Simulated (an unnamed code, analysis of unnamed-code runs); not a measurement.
# Charge state −2 of C_i (7-fold void) in MgB2C2 (Pnnm)

Aim: the structure, spin and electronic states of C_i (7-fold void) in MgB2C2 (Pnnm) with charge −2. The model is a cell of 60 host atoms with 1 C put in.

Method: plane-wave PAW DFT, PBEsol; relaxation and single points of a defect supercell at fixed charge in a uniform background, in the unnamed code.

### Step 1. Starting point

The cell holds 61 atoms: 12 Mg, 24 B and 25 C. Its edges and angles: a = 8.528 Å, b = 8.528 Å, c = 8.298 Å, α = 90.0°, β = 90.0°, γ = 65.6°. It derives from MgB2C2 (space group Pnnm). Nearest the centre at fractional (0.770, 0.185, 0.168): C61 at 0.00 Å, C15 at 2.12 Å, B32 at 2.12 Å, C13 at 2.12 Å, B6 at 2.12 Å, B12 at 2.13 Å, C38 at 2.25 Å, C18 at 2.26 Å. The cell carries charge −2.

As a file:

```xyz
61
Lattice="4.6171 7.1705 0.0000 -4.6171 7.1705 0.0000 0.0000 0.0000 8.2978" Properties=species:S:1:pos:R:3 pbc="T T T"
Mg   -2.3086    3.5853    1.3830
Mg    2.3086    3.5853    1.3830
Mg    0.0000    0.0000    0.0000
Mg    0.0000    7.1705    0.0000
B    -0.5350    5.2316    1.3830
B    -0.5350   12.4022    1.3830
B     0.5350    1.9389    1.3830
B     0.5350    9.1095    1.3830
B    -1.7736    8.8169    0.0000
B     2.8435    8.8169    0.0000
B    -2.8435    5.5242    0.0000
B     1.7736    5.5242    0.0000
C    -0.9958    1.5834    1.3830
C    -0.9958    8.7539    1.3830
C     0.9958    5.5872    1.3830
C     0.9958   12.7577    1.3830
C    -1.3127    5.1686    0.0000
C     3.3044    5.1686    0.0000
C    -3.3044    9.1724    0.0000
C     1.3127    9.1724    0.0000
Mg   -2.3086    3.5853    4.1489
Mg    2.3086    3.5853    4.1489
Mg    0.0000    0.0000    2.7659
Mg    0.0000    7.1705    2.7659
B    -0.5350    5.2316    4.1489
B    -0.5350   12.4022    4.1489
B     0.5350    1.9389    4.1489
B     0.5350    9.1095    4.1489
B    -1.7736    8.8169    2.7659
B     2.8435    8.8169    2.7659
B    -2.8435    5.5242    2.7659
B     1.7736    5.5242    2.7659
C    -0.9958    1.5834    4.1489
C    -0.9958    8.7539    4.1489
C     0.9958    5.5872    4.1489
C     0.9958   12.7577    4.1489
C    -1.3127    5.1686    2.7659
C     3.3044    5.1686    2.7659
C    -3.3044    9.1724    2.7659
C     1.3127    9.1724    2.7659
Mg   -2.3086    3.5853    6.9148
Mg    2.3086    3.5853    6.9148
Mg    0.0000    0.0000    5.5318
Mg    0.0000    7.1705    5.5318
B    -0.5350    5.2316    6.9148
B    -0.5350   12.4022    6.9148
B     0.5350    1.9389    6.9148
B     0.5350    9.1095    6.9148
B    -1.7736    8.8169    5.5318
B     2.8435    8.8169    5.5318
B    -2.8435    5.5242    5.5318
B     1.7736    5.5242    5.5318
C    -0.9958    1.5834    6.9148
C    -0.9958    8.7539    6.9148
C     0.9958    5.5872    6.9148
C     0.9958   12.7577    6.9148
C    -1.3127    5.1686    5.5318
C     3.3044    5.1686    5.5318
C    -3.3044    9.1724    5.5318
C     1.3127    9.1724    5.5318
C     2.7017    6.8437    1.3918
```

Known beforehand: the electronic dielectric constant, (10.49, 6.47, 9.36), and the static one, (15.97, 10.30, 13.23), from a response run on this crystal (DFPT, PBEsol) at that run's own cell.

The cell's shortest repeat is 8.3 Å.

### Step 2. Relaxation, PBEsol

Random displacements of about 0.05 Å break the site symmetry at the start, so that the relaxation can reach a distorted minimum if there is one. Forces are taken at the zone centre alone. The cell holds 2 electrons more than the neutral one, with a uniform background that keeps it neutral on the whole.

File qm2.relax_smeared/input.yaml:

```yaml
crystal:
  lattice:
    - [4.61713647, 7.17054466, 0.0]
    - [-4.61713647, 7.17054466, 0.0]
    - [0.0, 0.0, 2.76592291]
  atoms:
    - { symbol: Mg, position: [0.0, 0.5, 0.5] }
    - { symbol: Mg, position: [0.5, 0.0, 0.5] }
    - { symbol: Mg, position: [0.0, 0.0, 0.0] }
    - { symbol: Mg, position: [0.5, 0.5, 0.0] }
    - { symbol: B, position: [0.30686821, 0.42273103, 0.5] }
    - { symbol: B, position: [0.80686821, 0.92273103, 0.5] }
    - { symbol: B, position: [0.19313179, 0.07726897, 0.5] }
    - { symbol: B, position: [0.69313179, 0.57726897, 0.5] }
    - { symbol: B, position: [0.42273103, 0.80686821, 0.0] }
    - { symbol: B, position: [0.92273103, 0.30686821, 0.0] }
    - { symbol: B, position: [0.07726897, 0.69313179, 0.0] }
    - { symbol: B, position: [0.57726897, 0.19313179, 0.0] }
    - { symbol: C, position: [0.002565, 0.21825059, 0.5] }
    - { symbol: C, position: [0.502565, 0.71825059, 0.5] }
    - { symbol: C, position: [0.497435, 0.28174941, 0.5] }
    - { symbol: C, position: [0.997435, 0.78174941, 0.5] }
    - { symbol: C, position: [0.21825059, 0.502565, 0.0] }
    - { symbol: C, position: [0.71825059, 0.002565, 0.0] }
    - { symbol: C, position: [0.28174941, 0.997435, 0.0] }
    - { symbol: C, position: [0.78174941, 0.497435, 0.0] }
  supercell: [1, 1, 3]
  defects:
    - { interstitial: { symbol: C, position: [0.769781, 0.184633, 0.167734] } }
total_charge: -2
basis:
  ecutwfc: 420
  xc_grid: 2
hamiltonian:
  xc: pbesol
  pseudopotentials: { kind: paw, paw: { folder: soft_1 }, xc_functional: pbe }
kpoints:
  mp_grid: { grid: [1, 1, 1] }
scf:
  occupations: { method: fermi_dirac, width: 0.01 }
  max_iter: 100
output:
  forces: true
  charged_corrections:
    epsilon: [10.49, 6.47, 9.36]
    static_epsilon: [15.97, 10.3, 13.23]
relax:
  f_tol: 0.01
  max_steps: 80
  random_displacement: { amplitude: 0.05, seed: 3537 }
checkpoint:
  write: "../qm2.relax_smeared.run"
  compress: false
  write_wavefunctions: true
  write_every: 100000
```

On the command line:

```console
dft run input.yaml --threads 4 --pin off --max-ram 7536MiB --backend cpu --events-out ev --progress --plain --runs-dir out
```

Numbers of over 12 decimals in the logs are rounded to 6 here.

Output:

```text
[... repeated set-up lines and file paths are left out, and long positions are rounded to six places ...]
Engine: dft, aarch64-unknown-linux-gnu
Pseudopotentials: kind: paw
Pseudopotential: Mg, paw, valence charge 10, recommended cutoff 420 eV (normal), soft_1/Mg.paw
Pseudopotential: B, paw, valence charge 3, recommended cutoff 420 eV (normal), soft_1/B.paw
Pseudopotential: C, paw, valence charge 4, recommended cutoff 420 eV (normal), soft_1/C.paw
Functional definition: PBEsol
  exchange = pbesol_x
  correlation = pbesol_c
Crystal: 61 atoms, lattice volume = 549.435 Å³
Basis set: ecut = 420 eV, 10723 PW (Γ), exchange–correlation on 120×120×120 points (8 copies of the dense FFT grid, shifted against one another)
Bands: 208, of which v1, the nominal top of the filled ones, is band 147 counted from 1 (146 counted from 0)
Symmetry: 1 space group operations
k-points: 1
Non-local potential: Mg, projectors of the file, l = 0: 3, l = 1: 2, l = 2: 1
Non-local potential: B, projectors of the file, l = 0: 2, l = 1: 2, l = 2: 1
Non-local potential: C, projectors of the file, l = 0: 2, l = 1: 2, l = 2: 1
PAW form: soft (Blöchl's): semilocal exchange-correlation on the pseudo side does not see the compensation charge
PAW frozen core: Mg, regenerated for the run's functional, and the local potential with it (the file was generated under x = pbe(κ = 0.804, μ = 0.219515), c = pbe(β = 0.066725))
PAW frozen core: B, regenerated for the run's functional, and the local potential with it (the file was generated under x = pbe(κ = 0.804, μ = 0.219515), c = pbe(β = 0.066725))
PAW frozen core: C, regenerated for the run's functional, and the local potential with it (the file was generated under x = pbe(κ = 0.804, μ = 0.219515), c = pbe(β = 0.066725))
PAW one-centre angular grid: Mg, 110 points (default); XC on 64 Gauss nodes
PAW one-centre angular grid: B, 110 points (default); XC on 64 Gauss nodes
PAW one-centre angular grid: C, 110 points (default); XC on 64 Gauss nodes
Initial density: superposition of atomic densities (chi_scale 0.1, normalization cell, long waves kept (reshape's long-wave potential 0.11 eV rms))
Initial wavefunctions: pseudopotential atomic-orbital guess
Functional: x = pbesol(κ = 0.804, μ = 0.123457), c = pbesol(β = 0.046)
SCF iter   1: F=—  HF=-32784.789669 eV  |F-HF|=—  |Δ(HF+E_count)|=         —  Δρ=1.05e-1  dr2=8.10e1  ethr=3.10e-3  ⟨swp⟩=6.0  Hψ=880  notcnv=0  defer=16
preconditioner: auto → Resta (q_TF=auto, 2.458 Å⁻¹)  ε∞=3.9  [insulator: Δε(μ)=0.229 eV  Ē_g=13.002 eV  σ=0.010 eV  W_gap=1.00  n_scr=148 (ndim 8)  ℏωp=22.3 eV  f_vac=0.000  D(μ)=0.00/eV (n_scr^D=0)  ε∞_Penn≈3.9]
SCF iter   2: F=—  HF=-32765.194902 eV  |F-HF|=—  |Δ(HF+E_count)|=    1.96e1  Δρ=5.34e-2  dr2=2.16e1  ethr=3.10e-3  ⟨swp⟩=3.0  Hψ=350  notcnv=0  defer=53
SCF iter   3: F=—  HF=-32757.695858 eV  |F-HF|=—  |Δ(HF+E_count)|=    7.50e0  Δρ=6.32e-3  dr2=2.80e-1  ethr=3.10e-3  ⟨swp⟩=3.0  Hψ=352  notcnv=0  defer=52
SCF iter   4: F=—  HF=-32757.648416 eV  |F-HF|=—  |Δ(HF+E_count)|=   4.74e-2  Δρ=1.44e-3  dr2=1.50e-2  ethr=9.53e-5  ⟨swp⟩=3.0  Hψ=228  notcnv=0  defer=52
SCF iter   5: F=—  HF=-32757.650984 eV  |F-HF|=—  |Δ(HF+E_count)|=   2.57e-3  Δρ=3.72e-4  dr2=8.77e-4  ethr=5.11e-6  ⟨swp⟩=2.0  Hψ=297  notcnv=0  defer=52
SCF iter   6: F=—  HF=-32757.651367 eV  |F-HF|=—  |Δ(HF+E_count)|=   3.83e-4  Δρ=9.75e-5  dr2=5.97e-5  ethr=2.98e-7  ⟨swp⟩=2.0  Hψ=355  notcnv=0  defer=52
SCF iter   7: F=—  HF=-32757.651385 eV  |F-HF|=—  |Δ(HF+E_count)|=   1.79e-5  Δρ=2.19e-5  dr2=3.90e-6  ethr=2.03e-8  ⟨swp⟩=2.0  Hψ=303  notcnv=0  defer=52
SCF iter   8: F=-32757.651385 eV  HF=-32757.651385 eV  |F-HF|=3.51e-8  |Δ(HF+E_count)|=   4.26e-7  Δρ=4.51e-6  dr2=1.23e-7  ethr=8.50e-10  ⟨swp⟩=4.0  Hψ=561  notcnv=0
SCF 1 converged in 8 iterations: F = -32757.651385 eV  dr2 = 1.23e-7
  greatest PAW one-centre occupation: 1.000 electrons in one spin orbital (limit 2), on the Mg atom at site 41 (counted from 0), in its partial waves of l = 0
relax step   1: F+E_penalty+E_count = -32757.65138501 eV  Δ(F+E_penalty+E_count) = +0.000e0 eV  max|allowed force component| = 4.022e0 eV/Å  Δτ_max = 0.0000 Å  (8 SCF iters, dr2 threshold 2.50e-6 eV, accepted)
[... the SCF cycles and remarks between the steps are left out from here to the last step ...]
relax step   2: F+E_penalty+E_count = -32760.41720790 eV  Δ(F+E_penalty+E_count) = -2.766e0 eV  max|allowed force component| = 2.033e0 eV/Å  Δτ_max = 0.1644 Å  (6 SCF iters, dr2 threshold 1.00e-4 eV, accepted)
relax step   3: F+E_penalty+E_count = -32761.20017246 eV  Δ(F+E_penalty+E_count) = -7.830e-1 eV  max|allowed force component| = 5.529e-1 eV/Å  Δτ_max = 0.1398 Å  (6 SCF iters, dr2 threshold 1.00e-4 eV, accepted)
relax step   4: F+E_penalty+E_count = -32761.31117627 eV  Δ(F+E_penalty+E_count) = -1.110e-1 eV  max|allowed force component| = 8.377e-1 eV/Å  Δτ_max = 0.0467 Å  (6 SCF iters, dr2 threshold 2.26e-5 eV, accepted)
relax step   5: F+E_penalty+E_count = -32761.59795815 eV  Δ(F+E_penalty+E_count) = -2.868e-1 eV  max|allowed force component| = 1.651e0 eV/Å  Δτ_max = 0.1947 Å  (6 SCF iters, dr2 threshold 5.19e-5 eV, accepted)
relax step   6: F+E_penalty+E_count = -32762.00075165 eV  Δ(F+E_penalty+E_count) = -4.028e-1 eV  max|allowed force component| = 1.989e0 eV/Å  Δτ_max = 0.2000 Å  (6 SCF iters, dr2 threshold 1.00e-4 eV, accepted)
relax step   7: F+E_penalty+E_count = -32762.53897909 eV  Δ(F+E_penalty+E_count) = -5.382e-1 eV  max|allowed force component| = 1.428e0 eV/Å  Δτ_max = 0.1979 Å  (6 SCF iters, dr2 threshold 1.00e-4 eV, accepted)
relax step   8: F+E_penalty+E_count = -32763.08685259 eV  Δ(F+E_penalty+E_count) = -5.479e-1 eV  max|allowed force component| = 1.686e0 eV/Å  Δτ_max = 0.1925 Å  (6 SCF iters, dr2 threshold 1.00e-4 eV, accepted)
relax step   9: F+E_penalty+E_count = -32763.37427907 eV  Δ(F+E_penalty+E_count) = -2.874e-1 eV  max|allowed force component| = 1.166e0 eV/Å  Δτ_max = 0.2000 Å  (6 SCF iters, dr2 threshold 1.00e-4 eV, accepted)
relax step  10: F+E_penalty+E_count = -32763.50412144 eV  Δ(F+E_penalty+E_count) = -1.298e-1 eV  max|allowed force component| = 4.882e-1 eV/Å  Δτ_max = 0.2000 Å  (6 SCF iters, dr2 threshold 1.00e-4 eV, accepted)
relax step  11: F+E_penalty+E_count = -32763.54510415 eV  Δ(F+E_penalty+E_count) = -4.098e-2 eV  max|allowed force component| = 4.458e-1 eV/Å  Δτ_max = 0.0437 Å  (6 SCF iters, dr2 threshold 4.18e-5 eV, accepted)
relax step  12: F+E_penalty+E_count = -32763.55674212 eV  Δ(F+E_penalty+E_count) = -1.164e-2 eV  max|allowed force component| = 2.321e-1 eV/Å  Δτ_max = 0.0628 Å  (5 SCF iters, dr2 threshold 3.48e-5 eV, accepted)
relax step  13: F+E_penalty+E_count = -32763.56927680 eV  Δ(F+E_penalty+E_count) = -1.253e-2 eV  max|allowed force component| = 6.479e-2 eV/Å  Δτ_max = 0.0314 Å  (6 SCF iters, dr2 threshold 1.46e-5 eV, accepted)
relax step  14: F+E_penalty+E_count = -32763.55832760 eV  Δ(F+E_penalty+E_count) = +1.095e-2 eV  max|allowed force component| = 2.688e-1 eV/Å  Δτ_max = 0.0295 Å  (6 SCF iters, dr2 threshold 3.27e-7 eV, rejected (line search))
relax step  15: F+E_penalty+E_count = -32763.57129461 eV  Δ(F+E_penalty+E_count) = -2.018e-3 eV  max|allowed force component| = 5.150e-2 eV/Å  Δτ_max = 0.0139 Å  (6 SCF iters, accepted)
relax step  16: F+E_penalty+E_count = -32763.57184828 eV  Δ(F+E_penalty+E_count) = -5.537e-4 eV  max|allowed force component| = 5.444e-2 eV/Å  Δτ_max = 0.0067 Å  (6 SCF iters, dr2 threshold 2.07e-7 eV, accepted)
relax step  17: F+E_penalty+E_count = -32763.57196091 eV  Δ(F+E_penalty+E_count) = -1.126e-4 eV  max|allowed force component| = 4.221e-3 eV/Å  Δτ_max = 0.0018 Å  (6 SCF iters, dr2 threshold 1.87e-6 eV, accepted)
iter 1 solved again at ethr=1.00e-12 eV; its pass at ethr=3.10e-3 eV (dr2=1.11e-9 eV) is discarded
SCF iter   1: F=—  HF=-32763.572079 eV  |F-HF|=—  |Δ(HF+E_count)|=         —  Δρ=6.16e-7  dr2=1.11e-9  ethr=1.00e-12  ⟨swp⟩=2.0  Hψ=725  notcnv=0  defer=53
SCF iter   2: F=—  HF=-32763.571961 eV  |F-HF|=—  |Δ(HF+E_count)|=   1.18e-4  Δρ=2.90e-7  dr2=2.33e-10  ethr=1.00e-12  ⟨swp⟩=2.0  Hψ=647  notcnv=0
iter 3 did not close the SCF: its close was put off for the readings that it lacked (scf_convergence_deferred on its scf_iter line)
SCF iter   3: F=-32763.571961 eV  HF=-32763.571961 eV  |F-HF|=4.37e-11  |Δ(HF+E_count)|=  6.55e-11  Δρ=1.96e-7  dr2=1.12e-10  ethr=1.00e-12  ⟨swp⟩=1.0  Hψ=155  notcnv=0  defer=53
iter 4 did not close the SCF: its close was put off for the readings that it lacked (scf_convergence_deferred on its scf_iter line)
SCF iter   4: F=-32763.571961 eV  HF=-32763.571961 eV  |F-HF|=1.09e-11  |Δ(HF+E_count)|=  6.18e-11  Δρ=6.58e-8  dr2=1.57e-11  ethr=1.00e-12  ⟨swp⟩=1.0  Hψ=155  notcnv=0  defer=53
iter 5 did not close the SCF: its close was put off for the readings that it lacked (scf_convergence_deferred on its scf_iter line)
SCF iter   5: F=-32763.571961 eV  HF=-32763.571961 eV  |F-HF|=1.46e-11  |Δ(HF+E_count)|=  3.64e-12  Δρ=8.53e-9  dr2=1.63e-13  ethr=1.00e-12  ⟨swp⟩=1.0  Hψ=155  notcnv=0  defer=53
iter 6 did not close the SCF: its close was put off for the readings that it lacked (scf_convergence_deferred on its scf_iter line)
SCF iter   6: F=-32763.571961 eV  HF=-32763.571961 eV  |F-HF|=7.28e-12  |Δ(HF+E_count)|=  7.28e-12  Δρ=4.02e-9  dr2=4.62e-14  ethr=1.00e-12  ⟨swp⟩=1.0  Hψ=155  notcnv=0  defer=53
SCF iter   7: F=-32763.571961 eV  HF=-32763.571961 eV  |F-HF|=1.09e-11  |Δ(HF+E_count)|=    0.00e0  Δρ=2.65e-9  dr2=2.39e-14  ethr=1.00e-12  ⟨swp⟩=1.0  Hψ=367  notcnv=0
SCF 18 converged in 7 iterations: F = -32763.571961 eV  dr2 = 2.39e-14
relax step  18: F+E_penalty+E_count = -32763.57196091 eV  Δ(F+E_penalty+E_count) = +0.000e0 eV  max|allowed force component| = 4.221e-3 eV/Å  Δτ_max = 0.0000 Å  (7 SCF iters, accepted)
NSCF: frozen V_eff on 1 k-points
the band table was solved once a step of the walk had ended and its energy, with any forces and stress, was formed, with the checks that follow a solve (924 applications of the Hamiltonian). They found nothing against the state; [...]
SCF converged after 7 iterations
Free energy (F): -32763.571961 eV
Harris-Foulkes:  -32763.571961 eV  (|F-HF|=1.09e-11)
Internal energy: -32763.571961 eV  (E = F + TS)
E sigma→0 (E₀):  -32763.571961 eV
Fermi energy:    9.117260 eV
--- Per-component energies (eV) ---
  E_band       = -3598.701319
  E_kinetic    = 4293.049391
  E_local      = -23502.520124  (includes V_loc(G=0)·N_el)
  E_nonlocal   = 3121.454074
  E_hartree    = 8034.236536
  E_xc         = -2308.880607
  E_vxc        = -2834.431939  (∫ρ·V_xc dr)
  E_paw        = -7671.445523  (= ΣΔE_a)
  E_vpaw       = -744.724815  (= ΣTr[D̂ρ^β])
  E_aug_tail   = -0.000982  (compensation charges beyond the density's cutoff)
  E_ewald      = -14731.051648
  E_core_change = 1.586922  (= ΣΔE_core)
  E_smearing   = -0.000000  (= −TS)
  E_closure    = 0.000000  (closes the sum)
  E_deformation_potential = -33.609243  (in the stress; not in F)
  Σ components = -32763.571961   (vs F -32763.571961, Δ=0.00e0)
--- Forces (eV/Å), atoms counted from 1 ---
  atom   1  Mg     0.00285276     0.00169324     0.00079135
  atom   2  Mg     0.00034712    -0.00124996    -0.00015847
  atom   3  Mg    -0.00003289     0.00049110     0.00028208
  [... 2 atoms left out ...]
  atom   6  B      0.00178914    -0.00108650    -0.00007351
  [... 5 atoms left out ...]
  atom  12  B     -0.00140470     0.00028605    -0.00100681
  atom  13  C     -0.00094243     0.00012400     0.00005762
  [... 1 atom left out ...]
  atom  15  C      0.00126392     0.00064744     0.00027618
  [... 2 atoms left out ...]
  atom  18  C      0.00149820     0.00111325     0.00108716
  [... 4 atoms left out ...]
  atom  23  Mg     0.00012365     0.00035990    -0.00059802
  [... 8 atoms left out ...]
  atom  32  B     -0.00152649     0.00065469     0.00035407
  [... 5 atoms left out ...]
  atom  38  C      0.00143766     0.00130846    -0.00062684
  [... 22 atoms left out ...]
  atom  61  C     -0.00422083     0.00383742     0.00045903
  max |Σ_I F_I| component: 5.57e-7 eV/Å
--- Charged-cell corrections in eV (Makov–Payne, q = -2.000 e, ε = [15.970, 10.300, 13.230]) ---
  F (periodic)     = -32763.571961  (uncorrected; the corrections below are reported, never added to it)
  E_corr1          = +0.775152  (monopole, q²α_M/2ε̄L, of the cell on which ε is isotropic)
  F Makov-Payne    = -32762.796809  (F + E_corr1; no measured alignment; for a localised charge, not one spread in a band: unchecked)
  no potential alignment in this run, which stands beside a crystal: run the host's input off dft write-host-input, and read the two finished runs by dft place-levels (neither reads a slab, a wire or a sheet, whose cell leaves a vacuum)
--- Band table (eV) ---
  k-point 0: bands = ["-66.8216", "-66.8191", "-66.8185", "-66.7960", [... 200 left out ...] "17.0706", "17.1728", "17.2836", "17.3226"]
--- Relaxed structure (18 steps of the walk, 17 accepted, 0 SCFs on fresh bases) ---
  F+E_penalty+E_count = -32763.57196091 eV   max|allowed force component| = 4.221e-3 eV/Å
  atoms:
    - { symbol: Mg, position: [-0.024168, 0.534385, 0.166881] }
    - { symbol: Mg, position: [0.498055, -0.010359, 0.166889] }
    - { symbol: Mg, position: [-0.005561, -0.004040, -0.001121] }
    [... 2 atoms left out ...]
    - { symbol: B, position: [0.800567, 0.917648, 0.166888] }
    [... 5 atoms left out ...]
    - { symbol: B, position: [0.570667, 0.187256, 0.000434] }
    - { symbol: C, position: [0.059256, 0.273144, 0.166888] }
    [... 1 atom left out ...]
    - { symbol: C, position: [0.493216, 0.275282, 0.166889] }
    [... 2 atoms left out ...]
    - { symbol: C, position: [0.710945, -0.007326, -0.000261] }
    [... 4 atoms left out ...]
    - { symbol: Mg, position: [-0.005567, -0.004031, 0.334906] }
    [... 8 atoms left out ...]
    - { symbol: B, position: [0.570665, 0.187256, 0.333347] }
    [... 5 atoms left out ...]
    - { symbol: C, position: [0.710944, -0.007327, 0.334036] }
    [... 22 atoms left out ...]
    - { symbol: C, position: [0.921767, 0.197431, 0.166885] }
```

Elapsed: 46 s, on 4 threads of Arm Neoverse V2, shared host; peak memory 0.69 GiB.

Step by step:

```csv
step,energy less that of the first step (eV),largest force component (eV/Å)
1,0.0000,4.0224
2,-2.7658,2.0328
3,-3.5488,0.5529
4,-3.6598,0.8377
5,-3.9466,1.6507
6,-4.3494,1.9892
7,-4.8876,1.4277
8,-5.4355,1.6857
9,-5.7229,1.1660
10,-5.8527,0.4882
11,-5.8937,0.4458
12,-5.9054,0.2321
13,-5.9179,0.0648
14,-5.9069,0.2688
15,-5.9199,0.0515
16,-5.9205,0.0544
17,-5.9206,0.0042
18,-5.9206,0.0042
```

Relaxation step 14 was tried and not accepted.

The atoms that moved most (Å, from the sites as typed, ahead of the random displacement, the mean shift of all atoms taken out):

```csv
atom,dx,dy,dz,length
C61,0.644,1.182,-0.009,1.346
C13,0.010,0.801,0.000,0.801
Mg1,-0.269,0.074,0.000,0.279
C38,0.013,-0.123,0.004,0.123
C18,0.013,-0.123,-0.004,0.123
B29,-0.034,-0.094,0.004,0.100
B9,-0.034,-0.094,-0.003,0.100
Mg2,0.040,-0.088,0.000,0.096
```

The largest force component ends at 0.0042 eV/Å, within the tolerance of 0.01 eV/Å. The energy fell by 5.92 eV, counted from the randomly displaced start.

Neighbours of C61 at the end:

```csv
atom,distance (Å)
C13,1.555
B10,1.608
B30,1.608
Mg3,2.097
Mg23,2.097
B7,2.116
C20,2.762
C40,2.762
```

Among the atoms that came to bonding distance: B10–C61 1.61 Å (from 2.42); C13–C61 1.56 Å (from 2.12); B30–C61 1.61 Å (from 2.41).

(Part 1 of 2 ends here.)

[Logs are printed without paths, hosts, clocks, repeated set-up lines and the standing remarks that a program may print on its own settings, such as how far it seeks lower states.]

[Hosts, paths, dates, database ids (printed as entryN), source tags and the programs' standing remarks are cut or masked in the printed files.]

[A defect's name tells the site on which it was built; relaxed atoms can leave that site.]

[For some hosts the program warned that the k-mesh of the response run may be too coarse for force constants and the static dielectric constant; such warnings are not shown here.]
